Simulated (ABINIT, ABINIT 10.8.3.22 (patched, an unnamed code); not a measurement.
**MgO (Fm-3m): one start, several treatments of the self-energy**

How much does the gap of MgO (Fm-3m) depend on the approximation to the self-energy?

Program: ABINIT 10.8.3.22 (patched build). Level of theory: PBE and many-body steps on it, plane waves. Results are calculated unless marked as measured.

**The experiments to reproduce.**

- Gap 7.83 eV: direct gap at Gamma, low temperature; bulk crystal (literature value) (quoted in “The Band-Gap Studies of Short-Period CdO/MgO Superlattices”, 2021, pmc:8035356).

### 1. The structure

Symmetry: Fm-3m, No. 225, cubic system. Conventional cell: a = 4.194 Å, b = 4.194 Å, c = 4.194 Å, α = 90.00°, β = 90.00°, γ = 90.00°. Nearest to Mg lie 6 O at 2.10 Å. Nearest to O lie 6 Mg at 2.10 Å. Farther neighbours and most contacts between anions are not listed.

The cell and positions are those that the Materials Project relaxed with its own functionals (PBE, PBE+U or r2SCAN), kept fixed.

### 2. Empty states on the mesh, 4×4×4 mesh, 69 bands

This step: ABINIT 10.8.3.22 (patched build); DFT, PBE, plane waves, norm-conserving pseudopotentials.

The sums over transitions need many empty states on a uniform mesh; this step solves for them.

The input, run.abi:

```
acell 3*1.0 Angstrom
rprim 
  -0.000000000000 2.097001392700 2.097001392700
  2.097001392700 -0.000000000000 2.097001392700
  2.097001392700 2.097001392700 -0.000000000000
ntypat 2
znucl 12 8
natom 2
typat 1 2
xred 
  0.000000000000 0.000000000000 0.000000000000
  0.500000000000 0.500000000000 0.500000000000
pp_dirpath "pseudos"
pseudos "Mg.upf, O.upf"
ecut 38
ngkpt 4 4 4
nshiftk 1
shiftk 0 0 0
kptopt 1
chksymbreak 0
iscf -2
irdden 1
istwfk *1
nband 69
nbdbuf 6
tolwfr 1e-09
nstep 60
prtvol 0
indata_prefix "in"
outdata_prefix "out"
tmpdata_prefix "tmp"
```

Started as:

```bash
$ abinit run.abi > log
```

Numbers of over 12 decimals in the logs are rounded to 6 here.

What it wrote:

```text
.Version 10.8.3.22 of ABINIT. v10.8.2 released Aug 2026.

 Symmetries : space group Fm -3 m (#225); Bravais cF (face-center cubic)
[... echo of the input left out ...]
== DATASET  1 ==================================================================
-   mpi_nproc: 1, omp_nthreads: -1 (-1 if OMP is not activated)

--- !DatasetInfo
iteration_state: {dtset: 1, }
dimensions: {natom: 2, nkpt: 8, mband: 69, nsppol: 1, nspinor: 1, nspden: 1, mpw: 1411, }
cutoff_energies: {ecut:  38.0, pawecutdg:  -1.0, }
[...]
3.26891    3.36078    3.36078    3.36078    3.39551    3.39551    3.40039    3.40039
   3.40039    3.45088    3.46931    3.74112    3.74112    3.74112    4.29325    4.29325
   4.29325    4.36236    4.36236    4.51767    5.06734
 prteigrs : prtvol=0 or 1, do not print more k-points.

== END DATASET(S) ==============================================================
================================================================================

 -outvars: echo values of variables after computation  --------
            nband          69
             nkpt           8
          spgroup         225
 [... the other variables as echoed above ...]

 Calculation completed.
```

Elapsed: 13 s, on 1 MPI rank of Arm Neoverse V1, shared host; peak memory 0.07 GiB.

Numbers from this step:

```
gap                                                           : 4.895 eV
k of the valence top                                          : 0, 0, 0
k of the conduction bottom                                    : 0, 0, 0
least direct gap                                              : 4.895 eV
k points computed                                             : 8
lowest point of the top converged band, above the valence top : 106.6488 eV
```

On this mesh the gap is 4.895 eV.

The density comes from a self-consistent run that is not shown.

### 3. Screening, 4×4×4 mesh, 30 bands, screening to 141.5 eV

The RPA dielectric matrix is built and inverted for each q.

This step: RPA screening on PBE, plane waves, norm-conserving pseudopotentials.

run.abi: that of step 2 with these lines changed.

```diff
@@ -20,10 +20,11 @@
 chksymbreak 0
-iscf -2
-irdden 1
 istwfk *1
-nband 69
-nbdbuf 6
-tolwfr 1e-09
-nstep 60
-prtvol 0
+occopt 1
+irdwfk 1
+optdriver 3
+nband 30
+ecuteps 5.2
+inclvkb 2
+awtr 1
+symchi 1
 indata_prefix "in"
```

Started as:

```bash
$ abinit run.abi > log
```

What it wrote:

```text
.Version 10.8.3.22 of ABINIT. v10.8.2 released Aug 2026.

 Symmetries : space group Fm -3 m (#225); Bravais cF (face-center cubic)
[... echo of the input left out ...]
== DATASET  1 ==================================================================
-   mpi_nproc: 1, omp_nthreads: -1 (-1 if OMP is not activated)

--- !DatasetInfo
iteration_state: {dtset: 1, }
dimensions: {natom: 2, nkpt: 8, mband: 30, nsppol: 1, nspinor: 1, nspden: 1, mpw: 1411, }
cutoff_energies: {ecut:  38.0, pawecutdg:  -1.0, }
electrons: {nelect:   1.60000000E+01, charge:   0.00000000E+00, occopt:   1.00000000E+00, tsmear:   1.00000000E-02, }

 SCREENING: Calculation of the susceptibility and dielectric matrices

 Based on a program developped by R.W. Godby, V. Olevano, G. Onida, and L. Reining.
 Incorporated in ABINIT by V. Olevano, G.-M. Rignanese, and M. Torrent.
.Using double precision arithmetic ; gwpc =  8

[... cell and pseudopotentials left out ...]
--------------------------------------------------------------------------------

 ==== K-mesh for the wavefunctions ====
 Number of points in the irreducible wedge :     8
[... list of points left out ...]
 Together with 48 symmetry operations and time-reversal symmetry
 yields    64 points in the full Brillouin Zone.

 ==== Q-mesh for the screening function ====
 Number of points in the irreducible wedge :     8
[... list of points left out ...]
 Together with 48 symmetry operations and time-reversal symmetry
 yields    64 points in the full Brillouin Zone.

 setmesh: FFT mesh size selected  =    24x   24x   24
          total number of points  =        13824

 vcoul_init : cutoff-mode = AUXILIARY_FUNCTION
 q-points for optical limit:   1
     1)      0.000010    0.000020    0.000030

- screening: taking advantage of time-reversal symmetry
- Maximum band index for partially occupied states nbvw = 8
- Remaining bands to be divided among processors   nbcw = 22
- Number of bands treated by each node ~22

 Number of electrons calculated from density =   16.0000; Expected =   16.0000
 average of density, n =  0.128557
 r_s =    1.2291
 omega_plasma =   34.5863 [eV]

 calculating chi0 at frequencies [eV] :
  1    0.000000E+00    0.000000E+00
  2    0.000000E+00    3.458631E+01

--------------------------------------------------------------------------------
  q-point number  1        q = ( 0.000000, 0.000000, 0.000000) [r.l.u.]
--------------------------------------------------------------------------------
[... chi0 elements left out ...]
 For q-point:  0.000010 0.000020 0.000030
  dielectric constant =   3.1841
  dielectric constant without local fields =   3.3875

  Average fulfillment of the sum rule on Im[epsilon] for q-point    1 :     32.12  [%]
[... wings left out ...]
  q-point number  2        q = ( 0.250000, 0.000000, 0.000000) [r.l.u.]
--------------------------------------------------------------------------------
[... chi0 elements left out ...]
  Average fulfillment of the sum rule on Im[epsilon] for q-point    2 :     50.68  [%]

 [... 6 further q-points ...]
```

Elapsed: 7 s, on 1 MPI rank; peak memory 0.12 GiB.

Numbers from this step:

```
ε∞ with local fields, on this mesh, along the program's q direction : 3.184
the same without local fields                                       : 3.388
plasma frequency                                                    : 34.59 eV
plane waves in the screening matrix                                 : 65
```

Local fields lower ε∞ by 6 %. On a Γ-centred mesh this coarse the value itself is usually too large, while a short band sum pulls it down.

### 4. G0W0, Godby-Needs plasmon pole

The self-energy is evaluated for the states that the input lists, and the levels follow from it, in one-shot runs by the linearised quasiparticle equation.

This step: G0W0 on PBE, plane waves, norm-conserving pseudopotentials.

run.abi: that of step 3 with these lines changed.

```diff
@@ -23,8 +23,15 @@
 irdwfk 1
-optdriver 3
+optdriver 4
 nband 30
+gwcalctyp 0
+ecutsigx 38
+symsigma 1
+nkptgw 1
+kptgw 
+  0.0000000000 0.0000000000 0.0000000000
+bdgw 
+  6 12
 ecuteps 5.2
-inclvkb 2
-awtr 1
-symchi 1
+irdscr 1
+ppmodel 1
 indata_prefix "in"
```

Started as:

```bash
$ abinit run.abi > log
```

What it wrote:

```text
.Version 10.8.3.22 of ABINIT. v10.8.2 released Aug 2026.

 Symmetries : space group Fm -3 m (#225); Bravais cF (face-center cubic)
[... echo of the input left out ...]
== DATASET  1 ==================================================================
-   mpi_nproc: 1, omp_nthreads: -1 (-1 if OMP is not activated)

--- !DatasetInfo
iteration_state: {dtset: 1, }
dimensions: {natom: 2, nkpt: 8, mband: 30, nsppol: 1, nspinor: 1, nspden: 1, mpw: 1411, }
cutoff_energies: {ecut:  38.0, pawecutdg:  -1.0, }
electrons: {nelect:   1.60000000E+01, charge:   0.00000000E+00, occopt:   1.00000000E+00, tsmear:   1.00000000E-02, }

 SIGMA: Calculation of the GW corrections

 Based on a program developped by R.W. Godby, V. Olevano, G. Onida, and L. Reining.
 Incorporated in ABINIT by V. Olevano, G.-M. Rignanese, and M. Torrent.
.Using double precision arithmetic ; gwpc =  8

[... cell and pseudopotentials left out ...]
--------------------------------------------------------------------------------

 ==== K-mesh for the wavefunctions ====
 Number of points in the irreducible wedge :     8
[... list of points left out ...]
 Together with 48 symmetry operations and time-reversal symmetry
 yields    64 points in the full Brillouin Zone.

 ==== Q-mesh for screening function ====
 Number of points in the irreducible wedge :     8
[... list of points left out ...]
 Together with 48 symmetry operations and time-reversal symmetry
 yields    64 points in the full Brillouin Zone.

 vcoul_init : cutoff-mode = AUXILIARY_FUNCTION
 q-points for optical limit:   1
     1)      0.000010    0.000020    0.000030
 setmesh: FFT mesh size selected  =    32x   32x   32
          total number of points  =        32768

 Number of electrons calculated from density =   16.0000; Expected =   16.0000
 average of density, n =  0.128557
 r_s =    1.2291
 omega_plasma =   34.5863 [eV]

 === KS Band Gaps ===
  >>>> For spin  1
   Minimum direct gap =   4.8948 [eV], located at k-point      :   0.0000  0.0000  0.0000
   Fundamental gap    =   4.8948 [eV], Top of valence bands at :   0.0000  0.0000  0.0000
                                       Bottom of conduction at :   0.0000  0.0000  0.0000
 SIGMA fundamental parameters:
 PLASMON POLE MODEL  1
 number of plane-waves for SigmaX                 1411
 number of plane-waves for SigmaC and W             65
 number of plane-waves for wavefunctions          1411
 number of bands                                    30
 number of independent spin polarizations            1
 number of spinorial components                      1
 number of k-points in IBZ                           8
 number of q-points in IBZ                           8
 number of symmetry operations                      48
 number of k-points in BZ                           64
 number of q-points in BZ                           64
 number of frequencies for dSigma/dE                 9
 frequency step for dSigma/dE [eV]                0.25
 number of omega for Sigma on real axis              0
 max omega for Sigma on real axis  [eV]           0.00
 zcut for avoiding poles [eV]                     0.10

 EPSILON^-1 parameters (SCR file):
 dimension of the eps^-1 matrix on file             65
 dimension of the eps^-1 matrix used                65
 number of plane-waves for wavefunctions          1411
 number of bands                                    30
 number of q-points in IBZ                           8
 number of frequencies                               2
 number of real frequencies                          1
 number of imag frequencies                          1

 matrix elements of self-energy operator (all in [eV])

 Perturbative Calculation

--- !SelfEnergy_ee
iteration_state: {dtset: 1, }
kpoint     : [   0.000,    0.000,    0.000, ]
spin       : 1
KS_gap     :    4.895
QP_gap     :    7.003
Delta_QP_KS:    2.108
data: !SigmaeeData |
     Band     E0 <VxcDFT>   SigX SigC(E0)      Z dSigC/dE  Sig(E)    E-E0       E
        6   4.841 -20.158 -25.612   4.441   0.810  -0.234 -20.979  -0.822   4.019
        7   4.841 -20.158 -25.612   4.441   0.810  -0.234 -20.979  -0.822   4.019
        8   4.841 -20.158 -25.612   4.441   0.810  -0.234 -20.979  -0.822   4.019
        9   9.736 -13.556  -8.781  -3.274   0.856  -0.168 -12.270   1.286  11.022
       10  20.877  -9.636  -3.703  -4.153   0.860  -0.162  -8.105   1.532  22.409
       11  20.877  -9.636  -3.703  -4.153   0.860  -0.162  -8.105   1.532  22.409
       12  20.877  -9.636  -3.703  -4.153   0.860  -0.162  -8.105   1.532  22.409

== END DATASET(S) ==============================================================
================================================================================

 -outvars: echo values of variables after computation  --------
           etotal      0.0000000000E+00
            nband          30
             nkpt           8
          spgroup         225
 [... the other variables as echoed above ...]

 Calculation completed.
```

Run time: 2.4 s. Hardware: 1 MPI rank; peak memory 0.12 GiB.

Numbers from this step:

```yaml
g0w0_gap_on_the_points_computed: 7.003 eV
starting_gap_on_the_mesh: 4.895 eV
k_of_the_valence_top: 0, 0, 0
k_of_the_conduction_bottom: 0, 0, 0
z_at_the_valence_top: 0.81
z_at_the_conduction_bottom: 0.856
least_direct_g0w0_gap_on_the_computed_points: 7.003 eV
```

The gap on the mesh goes from 4.89 eV to 7.00 eV, a correction of +2.11 eV.

### 5. G0W0, von der Linden-Horsch plasmon pole

run.abi: that of step 4 with these lines changed.

```diff
@@ -35,3 +35,3 @@
 irdscr 1
-ppmodel 1
+ppmodel 3
 indata_prefix "in"
```

Started as:

```bash
$ abinit run.abi > log
```

What it wrote:

```text
.Version 10.8.3.22 of ABINIT. v10.8.2 released Aug 2026.

 Symmetries : space group Fm -3 m (#225); Bravais cF (face-center cubic)
[... echo of the input left out ...]
== DATASET  1 ==================================================================
-   mpi_nproc: 1, omp_nthreads: -1 (-1 if OMP is not activated)

--- !DatasetInfo
iteration_state: {dtset: 1, }
dimensions: {natom: 2, nkpt: 8, mband: 30, nsppol: 1, nspinor: 1, nspden: 1, mpw: 1411, }
cutoff_energies: {ecut:  38.0, pawecutdg:  -1.0, }
electrons: {nelect:   1.60000000E+01, charge:   0.00000000E+00, occopt:   1.00000000E+00, tsmear:   1.00000000E-02, }

 SIGMA: Calculation of the GW corrections

 Based on a program developped by R.W. Godby, V. Olevano, G. Onida, and L. Reining.
 Incorporated in ABINIT by V. Olevano, G.-M. Rignanese, and M. Torrent.
.Using double precision arithmetic ; gwpc =  8

[... cell and pseudopotentials left out ...]
--------------------------------------------------------------------------------

 ==== K-mesh for the wavefunctions ====
 Number of points in the irreducible wedge :     8
[... list of points left out ...]
 Together with 48 symmetry operations and time-reversal symmetry
 yields    64 points in the full Brillouin Zone.

 ==== Q-mesh for screening function ====
 Number of points in the irreducible wedge :     8
[... list of points left out ...]
 Together with 48 symmetry operations and time-reversal symmetry
 yields    64 points in the full Brillouin Zone.

 vcoul_init : cutoff-mode = AUXILIARY_FUNCTION
 q-points for optical limit:   1
     1)      0.000010    0.000020    0.000030
 setmesh: FFT mesh size selected  =    32x   32x   32
          total number of points  =        32768

 Number of electrons calculated from density =   16.0000; Expected =   16.0000
[...]
number of q-points in BZ                           64
 number of frequencies for dSigma/dE                 9
 frequency step for dSigma/dE [eV]                0.25
 number of omega for Sigma on real axis              0
 max omega for Sigma on real axis  [eV]           0.00
 zcut for avoiding poles [eV]                     0.10

 EPSILON^-1 parameters (SCR file):
 dimension of the eps^-1 matrix on file             65
 dimension of the eps^-1 matrix used                65
 number of plane-waves for wavefunctions          1411
 number of bands                                    30
 number of q-points in IBZ                           8
 number of frequencies                               2
 number of real frequencies                          1
 number of imag frequencies                          1

 matrix elements of self-energy operator (all in [eV])

 Perturbative Calculation

--- !SelfEnergy_ee
iteration_state: {dtset: 1, }
kpoint     : [   0.000,    0.000,    0.000, ]
spin       : 1
KS_gap     :    4.895
QP_gap     :    7.064
Delta_QP_KS:    2.170
data: !SigmaeeData |
     Band     E0 <VxcDFT>   SigX SigC(E0)      Z dSigC/dE  Sig(E)    E-E0       E
        6   4.841 -20.158 -25.612   4.302   0.874  -0.144 -21.165  -1.007   3.833
        7   4.841 -20.158 -25.612   4.302   0.874  -0.144 -21.165  -1.007   3.833
        8   4.841 -20.158 -25.612   4.302   0.874  -0.144 -21.165  -1.007   3.833
        9   9.736 -13.556  -8.781  -3.491   0.905  -0.105 -12.394   1.162  10.898
       10  20.877  -9.636  -3.703  -4.345   0.917  -0.090  -8.179   1.457  22.334
       11  20.877  -9.636  -3.703  -4.345   0.917  -0.090  -8.179   1.457  22.334
       12  20.877  -9.636  -3.703  -4.345   0.917  -0.090  -8.179   1.457  22.334

== END DATASET(S) ==============================================================
================================================================================

 -outvars: echo values of variables after computation  --------
           etotal      0.0000000000E+00
            nband          30
             nkpt           8
          spgroup         225
 [... the other variables as echoed above ...]

 Calculation completed.
```

The job ended after 2.2 s (1 MPI rank; peak memory 0.12 GiB).

This step gave:

```yaml
g0w0_gap_on_the_points_computed: 7.065 eV
starting_gap_on_the_mesh: 4.895 eV
k_of_the_valence_top: 0, 0, 0
k_of_the_conduction_bottom: 0, 0, 0
z_at_the_valence_top: 0.874
z_at_the_conduction_bottom: 0.905
least_direct_g0w0_gap_on_the_computed_points: 7.065 eV
```

Against G0W0 in ABINIT (4×4×4 mesh, 30 bands, screening to 141.5 eV, Godby-Needs plasmon pole), the gap moves by +0.062 eV.

### 6. G0W0, Engel-Farid plasmon pole

run.abi: that of step 5 with these lines changed.

```diff
@@ -35,3 +35,3 @@
 irdscr 1
-ppmodel 3
+ppmodel 4
 indata_prefix "in"
```

Started as:

```bash
$ abinit run.abi > log
```

What it wrote:

```text
.Version 10.8.3.22 of ABINIT. v10.8.2 released Aug 2026.

 Symmetries : space group Fm -3 m (#225); Bravais cF (face-center cubic)
[... echo of the input left out ...]
== DATASET  1 ==================================================================
-   mpi_nproc: 1, omp_nthreads: -1 (-1 if OMP is not activated)

--- !DatasetInfo
iteration_state: {dtset: 1, }
dimensions: {natom: 2, nkpt: 8, mband: 30, nsppol: 1, nspinor: 1, nspden: 1, mpw: 1411, }
cutoff_energies: {ecut:  38.0, pawecutdg:  -1.0, }
[...]
10  20.877  -9.636  -3.703  -4.223   0.881  -0.135  -8.129   1.507  22.384
       11  20.877  -9.636  -3.703  -4.223   0.881  -0.135  -8.129   1.507  22.384
       12  20.877  -9.636  -3.703  -4.223   0.881  -0.135  -8.129   1.507  22.384

== END DATASET(S) ==============================================================
================================================================================

 -outvars: echo values of variables after computation  --------
           etotal      0.0000000000E+00
            nband          30
             nkpt           8
          spgroup         225
 [... the other variables as echoed above ...]

 Calculation completed.
```

Run time: 2.2 s. Hardware: 1 MPI rank; peak memory 0.12 GiB.

Numbers from this step:

```yaml
g0w0_gap_on_the_points_computed: 6.994 eV
starting_gap_on_the_mesh: 4.895 eV
k_of_the_valence_top: 0, 0, 0
k_of_the_conduction_bottom: 0, 0, 0
least_direct_g0w0_gap_on_the_computed_points: 6.994 eV
```

Against G0W0 in ABINIT (4×4×4 mesh, 30 bands, screening to 141.5 eV, Godby-Needs plasmon pole), the gap moves by −0.009 eV.

(Part 1 of 2 ends here.)

[Paths, hosts, dates, memory and timing lines, banners, echoed tables and standing remarks are left out of the program output.]

[Logs are printed without paths, hosts, clocks, repeated set-up lines and the standing remarks that a program may print on its own settings, such as how far it seeks lower states.]

[Runs of the session that timed out or met a known fault of the program may be left out.]

[Hosts, paths, dates, database ids (printed as entryN), source tags and the programs' standing remarks are cut or masked in the printed files.]

[G0W0 gaps are taken among the corrected bands and points alone; a level outside them can change the order at an edge.]

[Where the unnamed code stands beside ABINIT at settings called matched, ABINIT's density can come from a denser mesh and the files from another edition; pairs whose starting gaps differed by over 0.03 eV were left out, so agreement reads better than it is.]
